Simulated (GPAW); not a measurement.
## HfS2: what the settings do to the optical spectrum

Settings are changed, step by step, from a base run on HfS2.

Program: GPAW 26.7.0. Level of theory: DFT, PBE, plane-wave PAW (GPAW data sets), scalar-relativistic, RPA, optical limit. Results are calculated unless marked as measured.

## 1. Starting point

It takes space group P-3m1 (No. 164, trigonal). The conventional cell has a = 3.640 Å, b = 3.640 Å, c = 6.056 Å, α = 90.00°, β = 90.00°, γ = 120.00°. Nearest to Hf lie 6 S at 2.54 Å. Nearest to S lie 3 Hf at 2.54 Å. Farther neighbours and most contacts between anions are not listed.

Structure file:

```xyz
3
Lattice="3.6397 0.0000 0.0000 -1.8198 3.1520 0.0000 0.0000 0.0000 6.0556" Properties=species:S:1:pos:R:3 pbc="T T T"
Hf    0.0000    0.0000    0.0000
S     0.0000    2.1014    1.4294
S     1.8198    1.0507    4.6262
```

## 2. Bands for the response

At the fixed density, many empty bands are solved on the mesh of the response, since the spectrum sums over them.

This step: DFT, PBE, plane-wave PAW (GPAW data sets), scalar-relativistic, bands at fixed density (GPAW 26.7.0).

File nscf.py:

```python
from ase.dft.bandgap import bandgap
from gpaw import GPAW, FermiDirac

calc = GPAW('gs.gpw').fixed_density(kpts={'size': (12, 12, 5), 'gamma': True}, nbands=69, convergence={'bands': 63},
                                    occupations=FermiDirac(0.001), txt='nscf.txt')
print('gap (eV)', bandgap(calc, output=None)[0])
print('direct gap (eV)', bandgap(calc, direct=True, output=None)[0])
print('top band over the Fermi level (eV)', min(calc.get_eigenvalues(kpt=k)[62] for k in range(len(calc.get_ibz_k_points()))) - calc.get_fermi_level())
calc.write('full.gpw', mode='all')
```

Started as:

```bash
> OMP_NUM_THREADS=1 python nscf.py
```

Numbers of over 12 decimals in the logs are rounded to 6 here.

What it wrote:

```text
Diagonalizing LCAO Hamiltonian
Converting LCAO to pw mode
convergence criteria:
- Maximum integral of absolute [eigenst]ate change: 4e-08 eV^2 / valence electron
maximum number of iterations: 150

SCF iterations
|iter     |      energy | eigst |  dens |
|iter:   1||             | +3.80 |       |
|iter:   2||             | +2.57 |       |
|iter:   3||             | +1.38 |       |
[...]
|iter:  18||             | -6.95 |       |
|iter:  19||             | -7.23 |       |
|iter:  20||             | -7.54c|       |
SCF steps: 20
  __  _  _
 | _ |_)|_||  |
 |__||  | ||/\| - 26.7.0

Versions:
  Python: 3.12.14
  ASE:    3.29.0
  Numpy:  2.5.5
  Scipy:  1.18.1
  Libxc:  7.0.0

Input parameters:
  mode=PW(ecut=500.0),
  convergence={'bands': 63},
  gpts=array([20, 20, 32]),
  kpts=MonkhorstPack(size=(12, 12, 5), gamma=True),
  maxiter=150,
  nbands=69,
  occupations=Occupations(name='fermi-dirac', width=0.001, fixmagmom=False),
  parallel={},
  xc=XC(name='PBE')

--- standard output ---
gap (eV) 1.219584
direct gap (eV) 1.924790
top band over the Fermi level (eV) 38.484977
```

The job ended after 4.4 min (1 thread of Arm Neoverse V1, shared host; peak memory 0.33 GiB).

Numbers from this step:

```
gap on the k-mesh      : 1.220 eV
direct gap on the mesh : 1.925 eV
```

## 3. Dielectric function, RPA

Local fields let the induced charge screen the field inside the cell, which as a rule lowers ε, most along directions where the density is uneven.

This step: DFT, PBE, plane-wave PAW (GPAW data sets), scalar-relativistic, RPA, optical limit (GPAW 26.7.0).

File df.py:

```python
from gpaw.response.df import DielectricFunction

df = DielectricFunction('full.gpw', frequencies={'type': 'nonlinear', 'domega0': 0.03, 'omega2': 8},
                        ecut=50,
                        eta=0.15,
                        nbands=63,
                        txt='df.txt')
for direction in ['x', 'z']:
    df.get_dielectric_function(xc='RPA', direction=direction, filename=f'df_{direction}.csv')
```

Started as:

```bash
> OMP_NUM_THREADS=1 python df.py
```

What it wrote:

```text
Using integrator: PointIntegrator
NonLinearFrequencyDescriptor(from 0.000 to 105.287 eV, 545 points)
Nonperiodic BCs:  [False False False]
Using integrator: PointIntegrator
NonLinearFrequencyDescriptor(from 0.000 to 105.287 eV, 545 points)
Nonperiodic BCs:  [False False False]

Calculating chi0 body with:
    Ground state adapter containing:
    Number of spins: 1
    Number of kpoints: 720
    Number of irreducible kpoints: 81
    Number of completely occupied states: 12
    Number of partially occupied states: 12

    Linear response parametrization:
    q_c: [0.0, 0.0, 0.0]
[...]
Calculating chi0 optical extensions with:
    Ground state adapter containing:
    Number of spins: 1
    Number of kpoints: 720
    Number of irreducible kpoints: 81
    Number of completely occupied states: 12
    Number of partially occupied states: 12

    Linear response parametrization:
    Number of frequency points: 545
    Planewave cutoff: 50.0
    Number of bands: 63
    Number of planewaves: 55
    Broadening (eta): 0.15
Integrating chi0 head and wings.

Symmetries of q_c:
    Direct symmetries (Uq -> q): 12
    Indirect symmetries (TUq -> q): 0
In total 12 allowed symmetries.

81 groups of equivalent kpoints. 88.75% reduction.

Integral kind: spectral function wings
```

Elapsed: 25 s, on 1 thread; peak memory 0.31 GiB.

Read-outs, printed or worked out from the files:

- electronic dielectric constant ε∞, mean over x, y and z (by symmetry where fewer were run): 7.075
- main peak of Im epsilon, first axis: 2.589 eV

Values under the direct gap are tails of Lorentzian lines. Im ε against photon energy; read off at these points:

| photon energy (eV) | E ∥ x | E ∥ z |
| --- | --- | --- |
| 0.00 | 0 | 0 |
| 0.50 | 0.102 | 0.0195 |
| 1.00 | 0.258 | 0.0485 |
| 1.50 | 0.643 | 0.124 |
| 2.00 | 3.22 | 0.716 |
| 2.50 | 12.6 | 1.40 |
| 2.59 | 13.7 | 1.25 |
| 3.00 | 9.80 | 1.30 |
| 3.50 | 4.42 | 0.960 |
| 4.00 | 3.29 | 1.36 |
| 4.50 | 3.64 | 0.895 |
| 5.00 | 4.28 | 1.20 |
| 5.50 | 6.86 | 1.70 |
| 6.00 | 7.22 | 1.86 |
| 6.33 | 8.06 | 1.68 |
| 6.50 | 7.76 | 1.74 |
| 7.00 | 6.93 | 2.08 |
| 7.50 | 5.18 | 2.74 |
| 8.00 | 4.24 | 3.52 |
| 8.50 | 3.99 | 3.71 |
| 9.00 | 3.49 | 3.82 |
| 9.50 | 3.30 | 4.45 |
| 9.89 | 3.19 | 5.53 |
| 10.00 | 3.08 | 5.15 |
| 10.50 | 2.24 | 4.16 |
| 11.00 | 1.53 | 3.83 |
| 11.50 | 1.20 | 2.87 |
| 12.00 | 1.25 | 2.06 |
| 12.50 | 1.30 | 1.67 |
| 13.00 | 1.31 | 1.72 |
| 13.50 | 1.40 | 1.68 |

## 4. Scissors of 0.4 eV

A scissors shift moves all empty bands up rigidly, as a cheap stand-in for the quasiparticle correction.

Edit df.py of step 3 so:

```diff
@@ -6,2 +6,3 @@
                         nbands=63,
+                        eshift=0.4,
                         txt='df.txt')
```

Started as:

```bash
> OMP_NUM_THREADS=1 python df.py
```

What it wrote:

```text
Using integrator: PointIntegrator
NonLinearFrequencyDescriptor(from 0.000 to 105.287 eV, 545 points)
Nonperiodic BCs:  [False False False]
Using integrator: PointIntegrator
NonLinearFrequencyDescriptor(from 0.000 to 105.287 eV, 545 points)
Nonperiodic BCs:  [False False False]

Calculating chi0 body with:
    Ground state adapter containing:
    Number of spins: 1
    Number of kpoints: 720
    Number of irreducible kpoints: 81
    Number of completely occupied states: 12
    Number of partially occupied states: 12

    Linear response parametrization:
    q_c: [0.0, 0.0, 0.0]
[...]
Calculating chi0 optical extensions with:
    Ground state adapter containing:
    Number of spins: 1
    Number of kpoints: 720
    Number of irreducible kpoints: 81
    Number of completely occupied states: 12
    Number of partially occupied states: 12

    Linear response parametrization:
    Number of frequency points: 545
    Planewave cutoff: 50.0
    Number of bands: 63
    Number of planewaves: 55
    Broadening (eta): 0.15
Integrating chi0 head and wings.

Symmetries of q_c:
    Direct symmetries (Uq -> q): 12
    Indirect symmetries (TUq -> q): 0
In total 12 allowed symmetries.

81 groups of equivalent kpoints. 88.75% reduction.

Integral kind: spectral function wings
```

Wall time 25 s (1 thread); peak memory 0.31 GiB.

This step gave:

| Item | Value |
| --- | --- |
| electronic dielectric constant ε∞, mean over x, y and z (by symmetry where fewer were run) | 6.564 |
| main peak of Im epsilon, first axis | 2.990 eV |

The runs together, line E ∥ x. Table of Im ε, E ∥ x by photon energy; read off at these points:

| photon energy (eV) | base run | scissors of 0.4 eV |
| --- | --- | --- |
| 0.00 | 0 | 0 |
| 0.50 | 0.102 | 0.0680 |
| 1.00 | 0.258 | 0.160 |
| 1.50 | 0.643 | 0.329 |
| 2.00 | 3.22 | 0.828 |
| 2.50 | 12.6 | 4.64 |
| 2.59 | 13.7 | 6.07 |
| 3.00 | 9.80 | 13.7 |
| 3.50 | 4.42 | 10.2 |
| 4.00 | 3.29 | 3.62 |
| 4.50 | 3.64 | 3.28 |
| 5.00 | 4.28 | 4.11 |
| 5.50 | 6.86 | 4.85 |
| 6.00 | 7.22 | 7.14 |
| 6.33 | 8.06 | 7.01 |
| 6.50 | 7.76 | 7.61 |
| 6.76 | 6.79 | 8.08 |
| 7.00 | 6.93 | 7.37 |
| 7.50 | 5.18 | 6.75 |
| 8.00 | 4.24 | 5.00 |
| 8.50 | 3.99 | 4.36 |
| 9.00 | 3.49 | 4.02 |
| 9.50 | 3.30 | 3.34 |
| 10.00 | 3.08 | 3.28 |
| 10.50 | 2.24 | 3.01 |
| 11.00 | 1.53 | 2.16 |
| 11.50 | 1.20 | 1.41 |
| 12.00 | 1.25 | 1.21 |
| 12.50 | 1.30 | 1.23 |
| 13.00 | 1.31 | 1.26 |
| 13.50 | 1.40 | 1.31 |

ε∞ goes from 7.07 to 6.56 and the main peak goes from 2.59 to 2.99 eV, at about the same cost with the bands' step included (this step alone took 25 s, against 25 s).

## 5. Scissors of 0.8 eV

The gap is opened by hand; the transitions move up and the static response falls.

Edit df.py of step 4 so:

```diff
@@ -6,3 +6,3 @@
                         nbands=63,
-                        eshift=0.4,
+                        eshift=0.8,
                         txt='df.txt')
```

Started as:

```bash
> OMP_NUM_THREADS=1 python df.py
```

What it wrote:

```text
Using integrator: PointIntegrator
NonLinearFrequencyDescriptor(from 0.000 to 105.287 eV, 545 points)
Nonperiodic BCs:  [False False False]
Using integrator: PointIntegrator
NonLinearFrequencyDescriptor(from 0.000 to 105.287 eV, 545 points)
Nonperiodic BCs:  [False False False]

Calculating chi0 body with:
    Ground state adapter containing:
    Number of spins: 1
    Number of kpoints: 720
    Number of irreducible kpoints: 81
    Number of completely occupied states: 12
    Number of partially occupied states: 12

    Linear response parametrization:
    q_c: [0.0, 0.0, 0.0]
[...]
Calculating chi0 optical extensions with:
    Ground state adapter containing:
    Number of spins: 1
    Number of kpoints: 720
    Number of irreducible kpoints: 81
    Number of completely occupied states: 12
    Number of partially occupied states: 12

    Linear response parametrization:
    Number of frequency points: 545
    Planewave cutoff: 50.0
    Number of bands: 63
    Number of planewaves: 55
    Broadening (eta): 0.15
Integrating chi0 head and wings.

Symmetries of q_c:
    Direct symmetries (Uq -> q): 12
    Indirect symmetries (TUq -> q): 0
In total 12 allowed symmetries.

81 groups of equivalent kpoints. 88.75% reduction.

Integral kind: spectral function wings
```

Elapsed: 25 s, on 1 thread; peak memory 0.31 GiB.

Read-outs, printed or worked out from the files:

```
electronic dielectric constant ε∞, mean over x, y and z (by symmetry where fewer were run) : 6.150
main peak of Im epsilon, first axis                                                        : 3.390 eV
```

The runs together, line E ∥ x. Im ε, E ∥ x against photon energy; read off at these points:

| photon energy (eV) | base run | scissors of 0.8 eV |
| --- | --- | --- |
| 0.00 | 0 | 0 |
| 0.50 | 0.102 | 0.0480 |
| 1.00 | 0.258 | 0.108 |
| 1.50 | 0.643 | 0.203 |
| 2.00 | 3.22 | 0.399 |
| 2.50 | 12.6 | 1.08 |
| 2.59 | 13.7 | 1.43 |
| 3.00 | 9.80 | 6.31 |
| 3.38 | 6.32 | 13.7 |
| 3.50 | 4.42 | 12.2 |
| 4.00 | 3.29 | 9.98 |
| 4.50 | 3.64 | 3.21 |
| 5.00 | 4.28 | 3.20 |
| 5.50 | 6.86 | 4.20 |
| 6.00 | 7.22 | 5.36 |
| 6.33 | 8.06 | 6.99 |
| 6.50 | 7.76 | 7.13 |
| 7.00 | 6.93 | 7.96 |
| 7.15 | 6.58 | 8.09 |
| 7.50 | 5.18 | 6.91 |
| 8.00 | 4.24 | 6.36 |
| 8.50 | 3.99 | 4.72 |
| 9.00 | 3.49 | 4.29 |
| 9.50 | 3.30 | 3.96 |
| 10.00 | 3.08 | 3.23 |
| 10.50 | 2.24 | 3.25 |
| 11.00 | 1.53 | 2.87 |
| 11.50 | 1.20 | 2.07 |
| 12.00 | 1.25 | 1.37 |
| 12.50 | 1.30 | 1.23 |
| 13.00 | 1.31 | 1.21 |
| 13.50 | 1.40 | 1.24 |

ε∞ goes from 7.07 to 6.15 and the main peak goes from 2.59 to 3.39 eV, at about the same cost with the bands' step included (this step alone took 25 s, against 25 s).

The most distinct maxima of the Im ε, E ∥ x (base run) lie at 2.59 and 6.33 eV, the highest at 2.59 eV. 

## 6. Scissors of 1.2 eV

Edit df.py of step 5 so:

```diff
@@ -6,3 +6,3 @@
                         nbands=63,
-                        eshift=0.8,
+                        eshift=1.2,
                         txt='df.txt')
```

Started as:

```bash
> OMP_NUM_THREADS=1 python df.py
```

What it wrote:

```text
Using integrator: PointIntegrator
NonLinearFrequencyDescriptor(from 0.000 to 105.287 eV, 545 points)
Nonperiodic BCs:  [False False False]
Using integrator: PointIntegrator
NonLinearFrequencyDescriptor(from 0.000 to 105.287 eV, 545 points)
Nonperiodic BCs:  [False False False]

Calculating chi0 body with:
    Ground state adapter containing:
    Number of spins: 1
    Number of kpoints: 720
    Number of irreducible kpoints: 81
    Number of completely occupied states: 12
    Number of partially occupied states: 12

    Linear response parametrization:
    q_c: [0.0, 0.0, 0.0]
[...]
Calculating chi0 optical extensions with:
    Ground state adapter containing:
    Number of spins: 1
    Number of kpoints: 720
    Number of irreducible kpoints: 81
    Number of completely occupied states: 12
    Number of partially occupied states: 12

    Linear response parametrization:
    Number of frequency points: 545
    Planewave cutoff: 50.0
    Number of bands: 63
    Number of planewaves: 55
    Broadening (eta): 0.15
Integrating chi0 head and wings.

Symmetries of q_c:
    Direct symmetries (Uq -> q): 12
    Indirect symmetries (TUq -> q): 0
In total 12 allowed symmetries.

81 groups of equivalent kpoints. 88.75% reduction.

Integral kind: spectral function wings
```

The job ended after 25 s (1 thread; peak memory 0.31 GiB).

Numbers from this step:

```
electronic dielectric constant ε∞, mean over x, y and z (by symmetry where fewer were run) : 5.805
main peak of Im epsilon, first axis                                                        : 3.790 eV
```

The runs together, line E ∥ x. The Im ε, E ∥ x by photon energy; read off at these points:

| photon energy (eV) | base run | scissors of 1.2 eV |
| --- | --- | --- |
| 0.000 | 0 | 0 |
| 0.250 | 0.0486 | 0.0173 |
| 0.500 | 0.102 | 0.0354 |
| 0.750 | 0.168 | 0.0552 |
| 1.000 | 0.258 | 0.0777 |
| 1.250 | 0.396 | 0.104 |
| 1.500 | 0.643 | 0.138 |
| 1.750 | 1.22 | 0.181 |
| 2.000 | 3.22 | 0.241 |
| 2.250 | 7.43 | 0.331 |
| 2.500 | 12.6 | 0.478 |
| 2.585 | 13.7 | 0.551 |
| 2.750 | 11.0 | 0.760 |
| 3.000 | 9.80 | 1.49 |
| 3.250 | 9.30 | 3.96 |
| 3.500 | 4.42 | 8.79 |
| 3.750 | 3.11 | 13.5 |
| 3.807 | 3.08 | 13.7 |
| 4.000 | 3.29 | 10.2 |
| 4.250 | 3.16 | 10.1 |
| 4.500 | 3.64 | 8.39 |
| 4.750 | 4.11 | 4.02 |
| 5.000 | 4.28 | 3.13 |
| 5.250 | 5.58 | 3.34 |
| 5.500 | 6.86 | 3.21 |
| 5.750 | 7.00 | 3.93 |
| 6.000 | 7.22 | 4.05 |
| 6.250 | 8.01 | 4.58 |
| 6.334 | 8.06 | 5.05 |
| 6.500 | 7.76 | 5.90 |
| 6.750 | 6.80 | 7.06 |
| 7.000 | 6.93 | 6.95 |
| 7.250 | 6.07 | 7.42 |
| 7.500 | 5.18 | 8.09 |
| 7.554 | 5.10 | 8.10 |
| 7.750 | 4.55 | 7.61 |
| 8.000 | 4.24 | 6.88 |
| 8.250 | 4.19 | 6.88 |
| 8.500 | 3.99 | 5.84 |
| 8.750 | 3.86 | 5.13 |
| 9.000 | 3.49 | 4.44 |
| 9.250 | 3.20 | 4.32 |
| 9.500 | 3.30 | 4.13 |
| 9.750 | 3.22 | 4.01 |
| 10.000 | 3.08 | 3.79 |
| 10.250 | 2.74 | 3.42 |
| 10.500 | 2.24 | 3.22 |
| 10.750 | 2.00 | 3.30 |
| 11.000 | 1.53 | 3.24 |
| 11.250 | 1.34 | 3.05 |
| 11.500 | 1.20 | 2.63 |
| 11.750 | 1.23 | 2.21 |
| 12.000 | 1.25 | 1.93 |
| 12.250 | 1.21 | 1.47 |
| 12.500 | 1.30 | 1.32 |
| 12.750 | 1.23 | 1.21 |
| 13.000 | 1.31 | 1.24 |
| 13.250 | 1.38 | 1.25 |
| 13.500 | 1.40 | 1.24 |
| 13.750 | 1.36 | 1.29 |

ε∞ goes from 7.07 to 5.80 and the main peak goes from 2.59 to 3.79 eV, at about the same cost with the bands' step included (this step alone took 25 s, against 25 s).

(Part 1 of 2 ends here.)

[Machine, clock and banner lines and Python warnings are left out of the logs.]

[Logs are printed without paths, hosts, clocks, repeated set-up lines and the standing remarks that a program may print on its own settings, such as how far it seeks lower states.]

[Hosts, paths, dates, database ids (printed as entryN), source tags and the programs' standing remarks are cut or masked in the printed files.]
